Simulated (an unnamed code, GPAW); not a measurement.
# Accuracy in the optics of MgSe (model structure), part 2 of 2

Settings are changed, step by step, from a base run on MgSe (model structure). The structure is a model built here, which may or may not match a known phase. The cell is first relaxed with the unnamed code.

GPAW 26.7.0; DFT, PBE, plane-wave PAW (GPAW data sets), scalar-relativistic, RPA, optical limit.

So far. Step 3 (Ground state): There is a gap, 3.36 eV on this mesh (points off the mesh can give less), so no carriers' term is needed. Step 6 (Tetrahedron sum): The static polarisability goes from 1.32 to 1.31 Å and the strongest peak, at 5.59 eV before, now lies at 7.99 eV (another peak of like height takes the lead). The two runs hold different numbers of directions.

### Step 7. Broadening, 0.5 eV

Only the lines' width or shape changes, not the transitions.

File df.py:

```python
from gpaw.response.df import DielectricFunction

df = DielectricFunction('full.gpw', frequencies={'type': 'nonlinear', 'domega0': 0.03, 'omega2': 8},
                        ecut=80,
                        eta=0.5,
                        nbands=73,
                        truncation='2D',
                        txt='df.txt')
for direction in ['x']:
    df.get_polarizability(xc='RPA', direction=direction, filename=f'df_{direction}.csv')
```

The run is started by

```
> OMP_NUM_THREADS=1 python df.py
```

Numbers of over 12 decimals in the logs are rounded to 6 here.

The program printed:

```text
Using integrator: PointIntegrator
NonLinearFrequencyDescriptor(from 0.000 to 96.040 eV, 537 points)
Nonperiodic BCs:  [False False  True]
Using integrator: PointIntegrator
NonLinearFrequencyDescriptor(from 0.000 to 96.040 eV, 537 points)
Nonperiodic BCs:  [False False  True]

Calculating chi0 body with:
    Ground state adapter containing:
    Number of spins: 1
    Number of kpoints: 196
    Number of irreducible kpoints: 36
    Number of completely occupied states: 16
    Number of partially occupied states: 16

    Linear response parametrization:
    q_c: [0.0, 0.0, 0.0]
    Number of frequency points: 537
    Planewave cutoff: 80.0
    Number of bands: 73
    Number of planewaves: 655
    Broadening (eta): 0.5

Integrating chi0 body.

Symmetries of q_c:
    Direct symmetries (Uq -> q): 8
    Indirect symmetries (TUq -> q): 8
In total 16 allowed symmetries.

36 groups of equivalent kpoints. 81.632653% reduction.

Integral kind: spectral function

Calculating chi0 optical extensions with:
    Ground state adapter containing:
    Number of spins: 1
    Number of kpoints: 196
    Number of irreducible kpoints: 36
    Number of completely occupied states: 16
    Number of partially occupied states: 16

    Linear response parametrization:
    Number of frequency points: 537
    Planewave cutoff: 80.0
    Number of bands: 73
    Number of planewaves: 655
    Broadening (eta): 0.5
Integrating chi0 head and wings.

Symmetries of q_c:
    Direct symmetries (Uq -> q): 8
    Indirect symmetries (TUq -> q): 8
In total 16 allowed symmetries.

36 groups of equivalent kpoints. 81.632653% reduction.

Integral kind: spectral function wings
```

Hardware: 1 thread of Arm Neoverse V2, shared host.

The run ended with an error.

### Step 8. Another setting tried

In this try the input is made faulty on purpose, to show what that does.

File df.py:

```python
from gpaw.response.df import DielectricFunction

df = DielectricFunction('full.gpw', frequencies={'type': 'nonlinear', 'domega0': 0.03, 'omega2': 8},
                        ecut=80,
                        eta=0.1,
                        nbands=73,
                        txt='df.txt')
for direction in ['z']:
    df.get_dielectric_function(xc='RPA', direction=direction, filename=f'df_{direction}.csv')
```

The run is started by

```
> OMP_NUM_THREADS=1 python df.py
```

The program printed:

```text
Using integrator: PointIntegrator
NonLinearFrequencyDescriptor(from 0.000 to 96.040 eV, 537 points)
Nonperiodic BCs:  [False False  True]
Using integrator: PointIntegrator
NonLinearFrequencyDescriptor(from 0.000 to 96.040 eV, 537 points)
Nonperiodic BCs:  [False False  True]

Calculating chi0 body with:
    Ground state adapter containing:
    Number of spins: 1
    Number of kpoints: 196
    Number of irreducible kpoints: 36
    Number of completely occupied states: 16
    Number of partially occupied states: 16

    Linear response parametrization:
    q_c: [0.0, 0.0, 0.0]
    Number of frequency points: 537
    Planewave cutoff: 80.0
    Number of bands: 73
    Number of planewaves: 655
    Broadening (eta): 0.1

Integrating chi0 body.

Symmetries of q_c:
    Direct symmetries (Uq -> q): 8
    Indirect symmetries (TUq -> q): 8
In total 16 allowed symmetries.

36 groups of equivalent kpoints. 81.632653% reduction.

Integral kind: spectral function

Calculating chi0 optical extensions with:
    Ground state adapter containing:
    Number of spins: 1
    Number of kpoints: 196
    Number of irreducible kpoints: 36
    Number of completely occupied states: 16
    Number of partially occupied states: 16

    Linear response parametrization:
    Number of frequency points: 537
    Planewave cutoff: 80.0
    Number of bands: 73
    Number of planewaves: 655
    Broadening (eta): 0.1
Integrating chi0 head and wings.

Symmetries of q_c:
    Direct symmetries (Uq -> q): 8
    Indirect symmetries (TUq -> q): 8
In total 16 allowed symmetries.

36 groups of equivalent kpoints. 81.632653% reduction.

Integral kind: spectral function wings
```

Hardware: 1 thread.

The run finished. A setting was moved off its sound value on purpose, so it serves as a test and not as the result.

The fault put into the input: no Coulomb truncation for a sheet.

The cure is to go back to the base run's input.

### Step 9. Local-field cutoff, 15 eV

The size of the dielectric matrix is changed.

File df.py:

```python
from gpaw.response.df import DielectricFunction

df = DielectricFunction('full.gpw', frequencies={'type': 'nonlinear', 'domega0': 0.03, 'omega2': 8},
                        ecut=15,
                        eta=0.1,
                        nbands=73,
                        truncation='2D',
                        txt='df.txt')
for direction in ['z']:
    df.get_polarizability(xc='RPA', direction=direction, filename=f'df_{direction}.csv')
```

The run is started by

```
> OMP_NUM_THREADS=1 python df.py
```

The program printed:

```text
Using integrator: PointIntegrator
NonLinearFrequencyDescriptor(from 0.000 to 96.040 eV, 537 points)
Nonperiodic BCs:  [False False  True]
Using integrator: PointIntegrator
NonLinearFrequencyDescriptor(from 0.000 to 96.040 eV, 537 points)
Nonperiodic BCs:  [False False  True]

Calculating chi0 body with:
    Ground state adapter containing:
    Number of spins: 1
    Number of kpoints: 196
    Number of irreducible kpoints: 36
    Number of completely occupied states: 16
    Number of partially occupied states: 16

    Linear response parametrization:
    q_c: [0.0, 0.0, 0.0]
[...]
Calculating chi0 optical extensions with:
    Ground state adapter containing:
    Number of spins: 1
    Number of kpoints: 196
    Number of irreducible kpoints: 36
    Number of completely occupied states: 16
    Number of partially occupied states: 16

    Linear response parametrization:
    Number of frequency points: 537
    Planewave cutoff: 15.0
    Number of bands: 73
    Number of planewaves: 51
    Broadening (eta): 0.1
Integrating chi0 head and wings.

Symmetries of q_c:
    Direct symmetries (Uq -> q): 8
    Indirect symmetries (TUq -> q): 8
In total 16 allowed symmetries.

36 groups of equivalent kpoints. 81.632653% reduction.

Integral kind: spectral function wings
```

The local-field cutoff is low, so local fields may not be converged.

The runs together. The Im polarisability per area by photon energy; read off at these points:

```csv
photon energy (eV),base run (Å),"local-field cutoff, 15 eV (Å)"
0.00,0,0
0.50,2.1e-4,2.1e-4
1.00,4.2e-4,4.2e-4
1.50,6.6e-4,6.6e-4
2.00,9.5e-4,9.5e-4
2.50,0.00134,0.00135
3.00,0.00200,0.00203
3.50,0.00415,0.00438
4.00,0.0240,0.0262
4.50,0.0272,0.0298
5.00,0.0482,0.0477
5.50,0.0351,0.0307
6.00,0.0407,0.0366
6.50,0.0516,0.0487
7.00,0.114,0.0994
7.50,0.0942,0.0802
8.00,0.0730,0.0687
8.50,0.0861,0.0774
9.00,0.0938,0.0832
9.50,0.116,0.111
10.00,0.162,0.147
10.50,0.176,0.154
11.00,0.241,0.225
11.50,0.333,0.308
12.00,0.372,0.348
12.50,0.444,0.440
13.00,0.484,0.482
13.34,0.641,0.653
13.50,0.603,0.618
13.86,0.720,0.755
14.00,0.664,0.692
14.50,0.657,0.687
```

### Step 10. What came out

| Quantity | Value |
| --- | --- |
| static polarisability along x | 1.32 Å |
| strongest absorbance peak | 5.59 eV |
| peak absorbance | 12.4 % |

What this shows: The static polarisability changes by under 1 % in “tetrahedron sum”. In the base run the highest peak of the absorbance is 12.4 % of normally incident light, at 5.59 eV (E ∥ x, up to 15 eV). Excitons and phonon-assisted transitions are missing; PBE gaps are as a rule too small, which pulls the onset down and the polarisability up. The sum runs over mesh points, so small or evenly spaced maxima can still be ripples of the mesh. GPAW gives the polarisability directly, with the Coulomb interaction cut off across the sheet. Besides steps told in other documents, this task had 1 step that the program refused or didn't finish; those not told in a step above aren't shown.

[Machine, clock and banner lines and Python warnings are left out of the logs.]

[Logs are printed without paths, hosts, clocks, repeated set-up lines and the standing remarks that a program may print on its own settings, such as how far it seeks lower states.]

[Hosts, paths, dates, database ids (printed as entryN), source tags and the programs' standing remarks are cut or masked in the printed files.]
